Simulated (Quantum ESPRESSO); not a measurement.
## MnAu: a ladder in cutoff, mesh and threshold together

Two starts of MnAu are run at each rung of cutoff, mesh and threshold together.

Method: PBE; plane waves with GBRV 1.5 PBE potentials, no spin-orbit coupling (settings of the first rung), in Quantum ESPRESSO 7.5.

Most raw output is cut from this account.

### 1. Starting point

The structure is tetragonal, space group P4/mmm (No. 123). The conventional cell has a = 3.189 Å, b = 3.189 Å, c = 3.310 Å, α = 90.00°, β = 90.00°, γ = 90.00°. Nearest to Mn lie 8 Au at 2.80 Å. Nearest to Au lie 8 Mn at 2.80 Å. Farther neighbours are not listed.

The cell comes from Materials Project 2023-11-01, a database of computed structures, and need not be the stable phase.

### 2. Rung 1, start ferro +

File pw.in:

```
&CONTROL
  calculation = 'scf'
  prefix = 'pwscf'
  outdir = './tmp'
  pseudo_dir = './pseudo'
  disk_io = 'nowf'
/
&SYSTEM
  ibrav = 0
  celldm(1) = 8
  nat = 2
  ntyp = 2
  ecutwfc = 22
  ecutrho = 154
  nbnd = 22
  occupations = 'smearing'
  smearing = 'fd'
  degauss = 0.00734986
  nspin = 2
  starting_magnetization(1) = 0.2333
  starting_magnetization(2) = 0
/
&ELECTRONS
  conv_thr = 2d-06
  electron_maxstep = 150
  mixing_beta = 0.3
/
ATOMIC_SPECIES
Mn     54.9380 mn_pbe_v1.5.uspp.F.UPF
Au    196.9666 au_pbe_v1.uspp.F.UPF
CELL_PARAMETERS alat
   0.7532271170934    0.0000000000000    0.0000000000000
   0.0000000000000    0.7532271170934    0.0000000000000
   0.0000000000000    0.0000000000000    0.7818418225040
ATOMIC_POSITIONS crystal
Mn      0.5000000000    0.5000000000    0.5000000000
Au      0.0000000000    0.0000000000    0.0000000000
K_POINTS automatic
4 4 4 0 0 0
```

The run is started by

```console
> OMP_NUM_THREADS=1 mpirun -n 2 pw.x -nk 2 -in pw.in > pw.out
```

Run time: 3.2 s. Hardware: 2 MPI ranks of Arm Neoverse V2, shared host; peak memory 0.15 GiB.

Spin moment in the atom's sphere by atom:

| atom | spin moment in the atom's sphere (μB) |
| --- | --- |
| Mn1 | 4.06 |
| Au2 | 0.12 |

This step gave:

- magnetization: 4.309 μB
- final state: ferromagnetic

### 3. Rung 1, start antiferro q=(1/2,1/2,0) +-

The wavevector q is in fractions of the reciprocal vectors of the crystal's primitive cell, as the cells of these inputs are built from it; moments change sign between cells as cos(2π q·R).

File pw.in:

```
&CONTROL
  calculation = 'scf'
  prefix = 'pwscf'
  outdir = './tmp'
  pseudo_dir = './pseudo'
  disk_io = 'nowf'
/
&SYSTEM
  ibrav = 0
  celldm(1) = 8
  nat = 4
  ntyp = 3
  ecutwfc = 22
  ecutrho = 154
  nbnd = 35
  occupations = 'smearing'
  smearing = 'fd'
  degauss = 0.00734986
  nspin = 2
  starting_magnetization(1) = 0.2333
  starting_magnetization(2) = -0.2333
  starting_magnetization(3) = 0
/
&ELECTRONS
  conv_thr = 4d-06
  electron_maxstep = 150
  mixing_beta = 0.3
/
ATOMIC_SPECIES
Mn1    54.9380 mn_pbe_v1.5.uspp.F.UPF
Mn2    54.9380 mn_pbe_v1.5.uspp.F.UPF
Au    196.9666 au_pbe_v1.uspp.F.UPF
CELL_PARAMETERS alat
   1.5064542341868    0.0000000000000    0.0000000000000
   0.7532271170934    0.7532271170934    0.0000000000000
   0.0000000000000    0.0000000000000    0.7818418225040
ATOMIC_POSITIONS crystal
Mn1     0.0000000000    0.5000000000    0.5000000000
Mn2     0.5000000000    0.5000000000    0.5000000000
Au      0.0000000000    0.0000000000    0.0000000000
Au      0.5000000000    0.0000000000    0.0000000000
K_POINTS automatic
2 4 4 0 0 0
```

Elapsed: 9 s, on 2 MPI ranks; peak memory 0.24 GiB.

Spin moment in the atom's sphere by atom:

| atom | spin moment in the atom's sphere (μB) |
| --- | --- |
| Mn1 | 3.98 |
| Mn2 | -3.98 |
| Au3 | 0.00 |
| Au4 | 0.00 |

This step gave:

| Quantity | Value |
| --- | --- |
| magnetization | 0 μB |
| final state | antiferromagnetic |

### 4. Rung 2, start ferro +

File pw.in:

```
&CONTROL
  calculation = 'scf'
  prefix = 'pwscf'
  outdir = './tmp'
  pseudo_dir = './pseudo'
  disk_io = 'nowf'
/
&SYSTEM
  ibrav = 0
  celldm(1) = 8
  nat = 2
  ntyp = 2
  ecutwfc = 30
  ecutrho = 210
  nbnd = 22
  occupations = 'smearing'
  smearing = 'fd'
  degauss = 0.00734986
  nspin = 2
  starting_magnetization(1) = 0.2333
  starting_magnetization(2) = 0
/
&ELECTRONS
  conv_thr = 2d-07
  electron_maxstep = 150
  mixing_beta = 0.3
/
ATOMIC_SPECIES
Mn     54.9380 mn_pbe_v1.5.uspp.F.UPF
Au    196.9666 au_pbe_v1.uspp.F.UPF
CELL_PARAMETERS alat
   0.7532271170934    0.0000000000000    0.0000000000000
   0.0000000000000    0.7532271170934    0.0000000000000
   0.0000000000000    0.0000000000000    0.7818418225040
ATOMIC_POSITIONS crystal
Mn      0.5000000000    0.5000000000    0.5000000000
Au      0.0000000000    0.0000000000    0.0000000000
K_POINTS automatic
6 6 6 0 0 0
```

Elapsed: 8.2 s, on 2 MPI ranks; peak memory 0.19 GiB.

Numbers from this step:

```
magnetization  : 4.148 μB
final state    : ferromagnetic
largest moment : 3.962 μB
```

### 5. Rung 2, start antiferro q=(1/2,1/2,0) +-

File pw.in:

```
&CONTROL
  calculation = 'scf'
  prefix = 'pwscf'
  outdir = './tmp'
  pseudo_dir = './pseudo'
  disk_io = 'nowf'
/
&SYSTEM
  ibrav = 0
  celldm(1) = 8
  nat = 4
  ntyp = 3
  ecutwfc = 30
  ecutrho = 210
  nbnd = 35
  occupations = 'smearing'
  smearing = 'fd'
  degauss = 0.00734986
  nspin = 2
  starting_magnetization(1) = 0.2333
  starting_magnetization(2) = -0.2333
  starting_magnetization(3) = 0
/
&ELECTRONS
  conv_thr = 4d-07
  electron_maxstep = 150
  mixing_beta = 0.3
/
ATOMIC_SPECIES
Mn1    54.9380 mn_pbe_v1.5.uspp.F.UPF
Mn2    54.9380 mn_pbe_v1.5.uspp.F.UPF
Au    196.9666 au_pbe_v1.uspp.F.UPF
CELL_PARAMETERS alat
   1.5064542341868    0.0000000000000    0.0000000000000
   0.7532271170934    0.7532271170934    0.0000000000000
   0.0000000000000    0.0000000000000    0.7818418225040
ATOMIC_POSITIONS crystal
Mn1     0.0000000000    0.5000000000    0.5000000000
Mn2     0.5000000000    0.5000000000    0.5000000000
Au      0.0000000000    0.0000000000    0.0000000000
Au      0.5000000000    0.0000000000    0.0000000000
K_POINTS automatic
3 6 6 0 0 0
```

It took 26 s on 2 MPI ranks; peak memory 0.24 GiB; 52 s of CPU time.

Numbers from this step:

* magnetization: 0 μB
* final state: antiferromagnetic
* largest moment: 3.978 μB

### 6. Rung 3, start ferro +

File pw.in:

```
&CONTROL
  calculation = 'scf'
  prefix = 'pwscf'
  outdir = './tmp'
  pseudo_dir = './pseudo'
  disk_io = 'nowf'
/
&SYSTEM
  ibrav = 0
  celldm(1) = 8
  nat = 2
  ntyp = 2
  ecutwfc = 40
  ecutrho = 280
  nbnd = 22
  occupations = 'smearing'
  smearing = 'fd'
  degauss = 0.00734986
  nspin = 2
  starting_magnetization(1) = 0.2333
  starting_magnetization(2) = 0
/
&ELECTRONS
  conv_thr = 4d-09
  electron_maxstep = 150
  mixing_beta = 0.3
/
ATOMIC_SPECIES
Mn     54.9380 mn_pbe_v1.5.uspp.F.UPF
Au    196.9666 au_pbe_v1.uspp.F.UPF
CELL_PARAMETERS alat
   0.7532271170934    0.0000000000000    0.0000000000000
   0.0000000000000    0.7532271170934    0.0000000000000
   0.0000000000000    0.0000000000000    0.7818418225040
ATOMIC_POSITIONS crystal
Mn      0.5000000000    0.5000000000    0.5000000000
Au      0.0000000000    0.0000000000    0.0000000000
K_POINTS automatic
8 8 8 0 0 0
```

The job ended after 20 s (2 MPI ranks; peak memory 0.31 GiB; 39 s of CPU time).

This step gave:

```
magnetization  : 4.128 μB
final state    : ferromagnetic
largest moment : 3.961 μB
```

### 7. Rung 3, start antiferro q=(1/2,1/2,0) +-

File pw.in:

```
&CONTROL
  calculation = 'scf'
  prefix = 'pwscf'
  outdir = './tmp'
  pseudo_dir = './pseudo'
  disk_io = 'nowf'
/
&SYSTEM
  ibrav = 0
  celldm(1) = 8
  nat = 4
  ntyp = 3
  ecutwfc = 40
  ecutrho = 280
  nbnd = 35
  occupations = 'smearing'
  smearing = 'fd'
  degauss = 0.00734986
  nspin = 2
  starting_magnetization(1) = 0.2333
  starting_magnetization(2) = -0.2333
  starting_magnetization(3) = 0
/
&ELECTRONS
  conv_thr = 8d-09
  electron_maxstep = 150
  mixing_beta = 0.3
/
ATOMIC_SPECIES
Mn1    54.9380 mn_pbe_v1.5.uspp.F.UPF
Mn2    54.9380 mn_pbe_v1.5.uspp.F.UPF
Au    196.9666 au_pbe_v1.uspp.F.UPF
CELL_PARAMETERS alat
   1.5064542341868    0.0000000000000    0.0000000000000
   0.7532271170934    0.7532271170934    0.0000000000000
   0.0000000000000    0.0000000000000    0.7818418225040
ATOMIC_POSITIONS crystal
Mn1     0.0000000000    0.5000000000    0.5000000000
Mn2     0.5000000000    0.5000000000    0.5000000000
Au      0.0000000000    0.0000000000    0.0000000000
Au      0.5000000000    0.0000000000    0.0000000000
K_POINTS automatic
4 8 8 0 0 0
```

The job ended after 77 s (2 MPI ranks; peak memory 0.45 GiB; 2.6 min of CPU time).

This step gave:

```
magnetization  : 0 μB
final state    : antiferromagnetic
largest moment : 3.973 μB
```

### 8. Rung 4, start ferro +

File pw.in:

```
&CONTROL
  calculation = 'scf'
  prefix = 'pwscf'
  outdir = './tmp'
  pseudo_dir = './pseudo'
  disk_io = 'nowf'
/
&SYSTEM
  ibrav = 0
  celldm(1) = 8
  nat = 2
  ntyp = 2
  ecutwfc = 52
  ecutrho = 364
  nbnd = 22
  occupations = 'smearing'
  smearing = 'fd'
  degauss = 0.00734986
  nspin = 2
  starting_magnetization(1) = 0.2333
  starting_magnetization(2) = 0
/
&ELECTRONS
  conv_thr = 2d-10
  electron_maxstep = 150
  mixing_beta = 0.3
/
ATOMIC_SPECIES
Mn     54.9380 mn_pbe_v1.5.uspp.F.UPF
Au    196.9666 au_pbe_v1.uspp.F.UPF
CELL_PARAMETERS alat
   0.7532271170934    0.0000000000000    0.0000000000000
   0.0000000000000    0.7532271170934    0.0000000000000
   0.0000000000000    0.0000000000000    0.7818418225040
ATOMIC_POSITIONS crystal
Mn      0.5000000000    0.5000000000    0.5000000000
Au      0.0000000000    0.0000000000    0.0000000000
K_POINTS automatic
12 12 12 0 0 0
```

The job ended after 1.7 min (2 MPI ranks; peak memory 0.47 GiB; 3.4 min of CPU time).

Numbers from this step:

- magnetization: 4.162 μB
- final state: ferromagnetic
- largest moment: 3.981 μB

### 9. Rung 4, start antiferro q=(1/2,1/2,0) +-

File pw.in:

```
&CONTROL
  calculation = 'scf'
  prefix = 'pwscf'
  outdir = './tmp'
  pseudo_dir = './pseudo'
  disk_io = 'nowf'
/
&SYSTEM
  ibrav = 0
  celldm(1) = 8
  nat = 4
  ntyp = 3
  ecutwfc = 52
  ecutrho = 364
  nbnd = 35
  occupations = 'smearing'
  smearing = 'fd'
  degauss = 0.00734986
  nspin = 2
  starting_magnetization(1) = 0.2333
  starting_magnetization(2) = -0.2333
  starting_magnetization(3) = 0
/
&ELECTRONS
  conv_thr = 4d-10
  electron_maxstep = 150
  mixing_beta = 0.3
/
ATOMIC_SPECIES
Mn1    54.9380 mn_pbe_v1.5.uspp.F.UPF
Mn2    54.9380 mn_pbe_v1.5.uspp.F.UPF
Au    196.9666 au_pbe_v1.uspp.F.UPF
CELL_PARAMETERS alat
   1.5064542341868    0.0000000000000    0.0000000000000
   0.7532271170934    0.7532271170934    0.0000000000000
   0.0000000000000    0.0000000000000    0.7818418225040
ATOMIC_POSITIONS crystal
Mn1     0.0000000000    0.5000000000    0.5000000000
Mn2     0.5000000000    0.5000000000    0.5000000000
Au      0.0000000000    0.0000000000    0.0000000000
Au      0.5000000000    0.0000000000    0.0000000000
K_POINTS automatic
6 12 12 0 0 0
```

The job ended after 4.6 min (2 MPI ranks; peak memory 0.82 GiB; 9.2 min of CPU time).

Numbers from this step:

```yaml
magnetization: 0 μB
final_state: antiferromagnetic
largest_moment: 3.974 μB
```

### 10. The rungs together

Ladder, by row:

| rung | cutoff (eV) | mesh | state from the first start | state from the second start | second less first (meV a seeded atom) | moment, first (μB) | moment, second (μB) | CPU time (s) |
| --- | --- | --- | --- | --- | --- | --- | --- | --- |
| 1 | 299 | 4x4x4 | ferromagnetic | antiferromagnetic | 58.1 | 4.062 | 3.981 | 24.24 |
| 2 | 408 | 6x6x6 | ferromagnetic | antiferromagnetic | 68.22 | 3.962 | 3.978 | 67.8 |
| 3 | 544 | 8x8x8 | ferromagnetic | antiferromagnetic | 73.94 | 3.961 | 3.973 | 192.7 |
| 4 | 707 | 12x12x12 | ferromagnetic | antiferromagnetic | 77.5 | 3.981 | 3.974 | 756 |

### 11. What came out

| Property | Result |
| --- | --- |
| range of the largest moment, first start | 3.96 to 4.06 μB; second start 3.97 to 3.98 μB |
| range of CPU time | 24 s to 13 min |
| range of the energy difference | 58.1 to 77.5 meV a seeded atom |
| first rung that agrees with the last (margins below) | 3 |

**Reading.** From rung 3 on the states are those of the last rung, the moments stay within 0.05 μB of it and the difference within 3.9 meV; rung 3 took 25 % of its CPU time. Energies are free energies at an electronic temperature of 1160 K, which lowers moments and differences where the moments are itinerant.

[Logs and program files are shortened in this print: banners, set-up blocks, solver, clock and traceback lines can be left out without a mark of their own.]

[Logs are printed without paths, hosts, clocks, repeated set-up lines and the standing remarks that a program may print on its own settings, such as how far it seeks lower states.]

[Hosts, paths, dates, database ids (printed as entryN), source tags and the programs' standing remarks are cut or masked in the printed files.]

[Where a cell is said to come from a database of computed structures, the database is the Materials Project.]
